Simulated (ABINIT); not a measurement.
**LiCl (Fm-3m): G0W0 in ABINIT against the exchange cutoff**

How does the gap of LiCl (Fm-3m) converge in the exchange cutoff?

Calculated with ABINIT 10.8.3; LDA and many-body steps on it, plane waves.

The database entry behind the starting cell differs from later determinations by our own check (0.1 to 0.3 % short, probably kX units), so it need not match the best structure at ambient conditions.

### 1. Starting point

It takes space group Fm-3m (No. 225, cubic). Conventional cell: a = 5.130 Å, b = 5.130 Å, c = 5.130 Å, α = 90.00°, β = 90.00°, γ = 90.00°. Nearest to Li lie 6 Cl at 2.56 Å. Nearest to Cl lie 6 Li at 2.56 Å. Farther neighbours and most contacts between anions are not listed.

The cell and positions come from the Crystallography Open Database and are kept as given unless a step says otherwise.

### 2. Screening, 4×4×4 mesh, 44 bands, screening to 130.6 eV

This step: ABINIT 10.8.3; RPA screening on LDA, plane waves, norm-conserving pseudopotentials.

The RPA dielectric matrix is built and inverted for each q.

File run.abi:

```
acell 3*1.0 Angstrom
rprim 
  0.000000000000 2.564770000000 2.564770000000
  2.564770000000 0.000000000000 2.564770000000
  2.564770000000 2.564770000000 -0.000000000000
ntypat 2
znucl 3 17
natom 2
typat 1 2
xred 
  0.000000000000 0.000000000000 0.000000000000
  0.500000000000 0.500000000000 0.500000000000
pp_dirpath "pseudos"
pseudos "Li.upf, Cl.upf"
ecut 33
ngkpt 4 4 4
nshiftk 1
shiftk 0 0 0
kptopt 1
chksymbreak 0
istwfk *1
occopt 1
irdwfk 1
optdriver 3
nband 44
ecuteps 4.8
inclvkb 2
awtr 1
symchi 1
indata_prefix "in"
outdata_prefix "out"
tmpdata_prefix "tmp"
```

On the command line:

```bash
> OMP_NUM_THREADS=1 mpirun -n 4 abinit run.abi > log
```

The program printed:

```text
.Version 10.8.3 of ABINIT. v10.8.2 released Aug 2026.

 Symmetries : space group Fm -3 m (#225); Bravais cF (face-center cubic)
[... echo of the input left out ...]
== DATASET  1 ==================================================================
-   mpi_nproc: 4, omp_nthreads: 1 (-1 if OMP is not activated)

--- !DatasetInfo
iteration_state: {dtset: 1, }
dimensions: {natom: 2, nkpt: 8, mband: 44, nsppol: 1, nspinor: 1, nspden: 1, mpw: 2085, }
cutoff_energies: {ecut:  33.0, pawecutdg:  -1.0, }
electrons: {nelect:   1.00000000E+01, charge:   0.00000000E+00, occopt:   1.00000000E+00, tsmear:   1.00000000E-02, }

 SCREENING: Calculation of the susceptibility and dielectric matrices

 Based on a program developped by R.W. Godby, V. Olevano, G. Onida, and L. Reining.
 Incorporated in ABINIT by V. Olevano, G.-M. Rignanese, and M. Torrent.
.Using double precision arithmetic ; gwpc =  8

[... cell and pseudopotentials left out ...]
--------------------------------------------------------------------------------

 ==== K-mesh for the wavefunctions ====
 Number of points in the irreducible wedge :     8
[... list of points left out ...]
 Together with 48 symmetry operations and time-reversal symmetry
 yields    64 points in the full Brillouin Zone.

 ==== Q-mesh for the screening function ====
 Number of points in the irreducible wedge :     8
[... list of points left out ...]
 Together with 48 symmetry operations and time-reversal symmetry
 yields    64 points in the full Brillouin Zone.

 setmesh: FFT mesh size selected  =    24x   24x   24
          total number of points  =        13824

 vcoul_init : cutoff-mode = AUXILIARY_FUNCTION
 q-points for optical limit:   1
     1)      0.000010    0.000020    0.000030

- screening: taking advantage of time-reversal symmetry
- Maximum band index for partially occupied states nbvw = 5
- Remaining bands to be divided among processors   nbcw = 39
- Number of bands treated by each node ~9

 Number of electrons calculated from density =   10.0000; Expected =   10.0000
 average of density, n =  0.043917
 r_s =    1.7583
 omega_plasma =   20.2148 [eV]

 calculating chi0 at frequencies [eV] :
  1    0.000000E+00    0.000000E+00
  2    0.000000E+00    2.021481E+01

--------------------------------------------------------------------------------
  q-point number  1        q = ( 0.000000, 0.000000, 0.000000) [r.l.u.]
--------------------------------------------------------------------------------
[... chi0 elements left out ...]
 For q-point:  0.000010 0.000020 0.000030
  dielectric constant =   3.0033
  dielectric constant without local fields =   3.5172

  Average fulfillment of the sum rule on Im[epsilon] for q-point    1 :     61.79  [%]
[... wings left out ...]
  q-point number  2        q = ( 0.250000, 0.000000, 0.000000) [r.l.u.]
--------------------------------------------------------------------------------
[... chi0 elements left out ...]
  Average fulfillment of the sum rule on Im[epsilon] for q-point    2 :     75.01  [%]

 [... 6 further q-points ...]
```

It took 3.7 s on 4 MPI ranks of Arm Neoverse V2, shared host; peak memory 0.4 GiB.

This step gave:

```yaml
eps_infinity_with_local_fields_on_this_mesh_along_the_program_s_q_direction: 3.003
the_same_without_local_fields: 3.517
plasma_frequency: 20.21 eV
plane_waves_in_the_screening_matrix: 113
```

Local fields lower ε∞ by 15 %. On a Γ-centred mesh this coarse the value itself is usually too large, while a short band sum pulls it down.

### 3. 3.3 Ha

This step: G0W0 on LDA, plane waves, norm-conserving pseudopotentials.

run.abi: that of step 2 with these lines changed.

```diff
@@ -23,8 +23,15 @@
 irdwfk 1
-optdriver 3
+optdriver 4
 nband 44
+gwcalctyp 0
+ecutsigx 3.3
+symsigma 1
+nkptgw 1
+kptgw 
+  0.0000000000 0.0000000000 0.0000000000
+bdgw 
+  3 9
 ecuteps 4.8
-inclvkb 2
-awtr 1
-symchi 1
+irdscr 1
+ppmodel 1
 indata_prefix "in"
```

The program printed:

```text
.Version 10.8.3 of ABINIT. v10.8.2 released Aug 2026.

 Symmetries : space group Fm -3 m (#225); Bravais cF (face-center cubic)
[... echo of the input left out ...]
== DATASET  1 ==================================================================
-   mpi_nproc: 4, omp_nthreads: 1 (-1 if OMP is not activated)

--- !DatasetInfo
iteration_state: {dtset: 1, }
dimensions: {natom: 2, nkpt: 8, mband: 44, nsppol: 1, nspinor: 1, nspden: 1, mpw: 2085, }
cutoff_energies: {ecut:  33.0, pawecutdg:  -1.0, }
electrons: {nelect:   1.00000000E+01, charge:   0.00000000E+00, occopt:   1.00000000E+00, tsmear:   1.00000000E-02, }

 SIGMA: Calculation of the GW corrections

 Based on a program developped by R.W. Godby, V. Olevano, G. Onida, and L. Reining.
 Incorporated in ABINIT by V. Olevano, G.-M. Rignanese, and M. Torrent.
.Using double precision arithmetic ; gwpc =  8

[... cell and pseudopotentials left out ...]
--------------------------------------------------------------------------------

 ==== K-mesh for the wavefunctions ====
 Number of points in the irreducible wedge :     8
[... list of points left out ...]
 Together with 48 symmetry operations and time-reversal symmetry
 yields    64 points in the full Brillouin Zone.

 ==== Q-mesh for screening function ====
 Number of points in the irreducible wedge :     8
[... list of points left out ...]
 Together with 48 symmetry operations and time-reversal symmetry
 yields    64 points in the full Brillouin Zone.

 vcoul_init : cutoff-mode = AUXILIARY_FUNCTION
 q-points for optical limit:   1
     1)      0.000010    0.000020    0.000030
 setmesh: FFT mesh size selected  =    24x   24x   24
          total number of points  =        13824

 Number of electrons calculated from density =   10.0000; Expected =   10.0000
 average of density, n =  0.043917
 r_s =    1.7583
 omega_plasma =   20.2148 [eV]

 === KS Band Gaps ===
  >>>> For spin  1
   Minimum direct gap =   5.9890 [eV], located at k-point      :   0.0000  0.0000  0.0000
   Fundamental gap    =   5.9890 [eV], Top of valence bands at :   0.0000  0.0000  0.0000
                                       Bottom of conduction at :   0.0000  0.0000  0.0000
 SIGMA fundamental parameters:
 PLASMON POLE MODEL  1
 number of plane-waves for SigmaX                   59
 number of plane-waves for SigmaC and W             59
 number of plane-waves for wavefunctions          2085
 number of bands                                    44
 number of independent spin polarizations            1
 number of spinorial components                      1
 number of k-points in IBZ                           8
 number of q-points in IBZ                           8
 number of symmetry operations                      48
 number of k-points in BZ                           64
 number of q-points in BZ                           64
 number of frequencies for dSigma/dE                 9
 frequency step for dSigma/dE [eV]                0.25
 number of omega for Sigma on real axis              0
 max omega for Sigma on real axis  [eV]           0.00
 zcut for avoiding poles [eV]                     0.10

 EPSILON^-1 parameters (SCR file):
 dimension of the eps^-1 matrix on file            113
 dimension of the eps^-1 matrix used                59
 number of plane-waves for wavefunctions          2085
 number of bands                                    44
 number of q-points in IBZ                           8
 number of frequencies                               2
 number of real frequencies                          1
 number of imag frequencies                          1

 matrix elements of self-energy operator (all in [eV])

 Perturbative Calculation

--- !SelfEnergy_ee
iteration_state: {dtset: 1, }
kpoint     : [   0.000,    0.000,    0.000, ]
spin       : 1
KS_gap     :    5.989
QP_gap     :    8.733
Delta_QP_KS:    2.744
data: !SigmaeeData |
     Band     E0 <VxcDFT>   SigX SigC(E0)      Z dSigC/dE  Sig(E)    E-E0       E
        3   0.082 -14.528 -18.204   2.456   0.807  -0.240 -15.512  -0.984  -0.902
        4   0.082 -14.528 -18.204   2.456   0.807  -0.240 -15.512  -0.984  -0.902
        5   0.082 -14.528 -18.204   2.456   0.807  -0.240 -15.512  -0.984  -0.902
        6   6.071  -9.728  -4.229  -3.416   0.845  -0.183  -7.968   1.760   7.831
        7  11.664  -9.876  -4.042  -3.553   0.836  -0.196  -7.969   1.906  13.571
        8  11.664  -9.876  -4.042  -3.553   0.836  -0.196  -7.969   1.906  13.571
        9  11.664  -9.876  -4.042  -3.553   0.836  -0.196  -7.969   1.906  13.571

== END DATASET(S) ==============================================================
================================================================================

 -outvars: echo values of variables after computation  --------
           etotal      0.0000000000E+00
            nband          44
             nkpt           8
          spgroup         225
 [... the other variables as echoed above ...]

 Calculation completed.
```

The job ended after 1.8 s (4 MPI ranks; peak memory 0.1 GiB).

Numbers from this step:

```
G0W0 gap on the points computed              : 8.733 eV
starting gap on the mesh                     : 5.989 eV
k of the valence top                         : 0, 0, 0
k of the conduction bottom                   : 0, 0, 0
Z at the valence top                         : 0.807
Z at the conduction bottom                   : 0.845
least direct G0W0 gap on the computed points : 8.733 eV
```

### 4. 6.6 Ha

run.abi: that of step 3 with these lines changed.

```diff
@@ -26,3 +26,3 @@
 gwcalctyp 0
-ecutsigx 3.3
+ecutsigx 6.6
 symsigma 1
```

The program printed:

```text
.Version 10.8.3 of ABINIT. v10.8.2 released Aug 2026.

 Symmetries : space group Fm -3 m (#225); Bravais cF (face-center cubic)
[... echo of the input left out ...]
== DATASET  1 ==================================================================
-   mpi_nproc: 4, omp_nthreads: 1 (-1 if OMP is not activated)

--- !DatasetInfo
iteration_state: {dtset: 1, }
dimensions: {natom: 2, nkpt: 8, mband: 44, nsppol: 1, nspinor: 1, nspden: 1, mpw: 2085, }
cutoff_energies: {ecut:  33.0, pawecutdg:  -1.0, }
electrons: {nelect:   1.00000000E+01, charge:   0.00000000E+00, occopt:   1.00000000E+00, tsmear:   1.00000000E-02, }

 SIGMA: Calculation of the GW corrections

 Based on a program developped by R.W. Godby, V. Olevano, G. Onida, and L. Reining.
 Incorporated in ABINIT by V. Olevano, G.-M. Rignanese, and M. Torrent.
.Using double precision arithmetic ; gwpc =  8

[... cell and pseudopotentials left out ...]
--------------------------------------------------------------------------------

 ==== K-mesh for the wavefunctions ====
 Number of points in the irreducible wedge :     8
[... list of points left out ...]
 Together with 48 symmetry operations and time-reversal symmetry
 yields    64 points in the full Brillouin Zone.

 ==== Q-mesh for screening function ====
 Number of points in the irreducible wedge :     8
[... list of points left out ...]
 Together with 48 symmetry operations and time-reversal symmetry
 yields    64 points in the full Brillouin Zone.

 vcoul_init : cutoff-mode = AUXILIARY_FUNCTION
 q-points for optical limit:   1
     1)      0.000010    0.000020    0.000030
 setmesh: FFT mesh size selected  =    25x   25x   25
          total number of points  =        15625

 Number of electrons calculated from density =   10.0000; Expected =   10.0000
[...]
number of q-points in BZ                           64
 number of frequencies for dSigma/dE                 9
 frequency step for dSigma/dE [eV]                0.25
 number of omega for Sigma on real axis              0
 max omega for Sigma on real axis  [eV]           0.00
 zcut for avoiding poles [eV]                     0.10

 EPSILON^-1 parameters (SCR file):
 dimension of the eps^-1 matrix on file            113
 dimension of the eps^-1 matrix used               113
 number of plane-waves for wavefunctions          2085
 number of bands                                    44
 number of q-points in IBZ                           8
 number of frequencies                               2
 number of real frequencies                          1
 number of imag frequencies                          1

 matrix elements of self-energy operator (all in [eV])

 Perturbative Calculation

--- !SelfEnergy_ee
iteration_state: {dtset: 1, }
kpoint     : [   0.000,    0.000,    0.000, ]
spin       : 1
KS_gap     :    5.989
QP_gap     :    8.916
Delta_QP_KS:    2.927
data: !SigmaeeData |
     Band     E0 <VxcDFT>   SigX SigC(E0)      Z dSigC/dE  Sig(E)    E-E0       E
        3   0.082 -14.528 -18.827   2.405   0.802  -0.246 -16.048  -1.519  -1.437
        4   0.082 -14.528 -18.827   2.405   0.802  -0.246 -16.048  -1.519  -1.437
        5   0.082 -14.528 -18.827   2.405   0.802  -0.246 -16.048  -1.519  -1.437
        6   6.071  -9.728  -4.646  -3.414   0.843  -0.186  -8.321   1.407   7.478
        7  11.664  -9.876  -4.277  -3.546   0.835  -0.197  -8.161   1.714  13.378
        8  11.664  -9.876  -4.277  -3.546   0.835  -0.197  -8.161   1.714  13.378
        9  11.664  -9.876  -4.277  -3.546   0.835  -0.197  -8.161   1.714  13.378

== END DATASET(S) ==============================================================
================================================================================

 -outvars: echo values of variables after computation  --------
           etotal      0.0000000000E+00
            nband          44
             nkpt           8
          spgroup         225
 [... the other variables as echoed above ...]

 Calculation completed.
```

The job ended after 2 s (4 MPI ranks; peak memory 0.1 GiB).

Numbers from this step:

| Quantity | Value |
| --- | --- |
| G0W0 gap on the points computed | 8.915 eV |
| starting gap on the mesh | 5.989 eV |
| k of the valence top | 0, 0, 0 |
| k of the conduction bottom | 0, 0, 0 |
| Z at the valence top | 0.802 |
| Z at the conduction bottom | 0.843 |
| least direct G0W0 gap on the computed points | 8.915 eV |

(Continued in part 2 of 2.)

[Paths, hosts, dates, memory and timing lines, banners, echoed tables and standing remarks are left out of the program output.]

[Logs are printed without paths, hosts, clocks, repeated set-up lines and the standing remarks that a program may print on its own settings, such as how far it seeks lower states.]

[Runs of the session that timed out or met a known fault of the program may be left out.]

[Hosts, paths, dates, database ids (printed as entryN), source tags and the programs' standing remarks are cut or masked in the printed files.]

[G0W0 gaps are taken among the corrected bands and points alone; a level outside them can change the order at an edge.]

[Where the unnamed code stands beside ABINIT at settings called matched, ABINIT's density can come from a denser mesh and the files from another edition; pairs whose starting gaps differed by over 0.03 eV were left out, so agreement reads better than it is.]
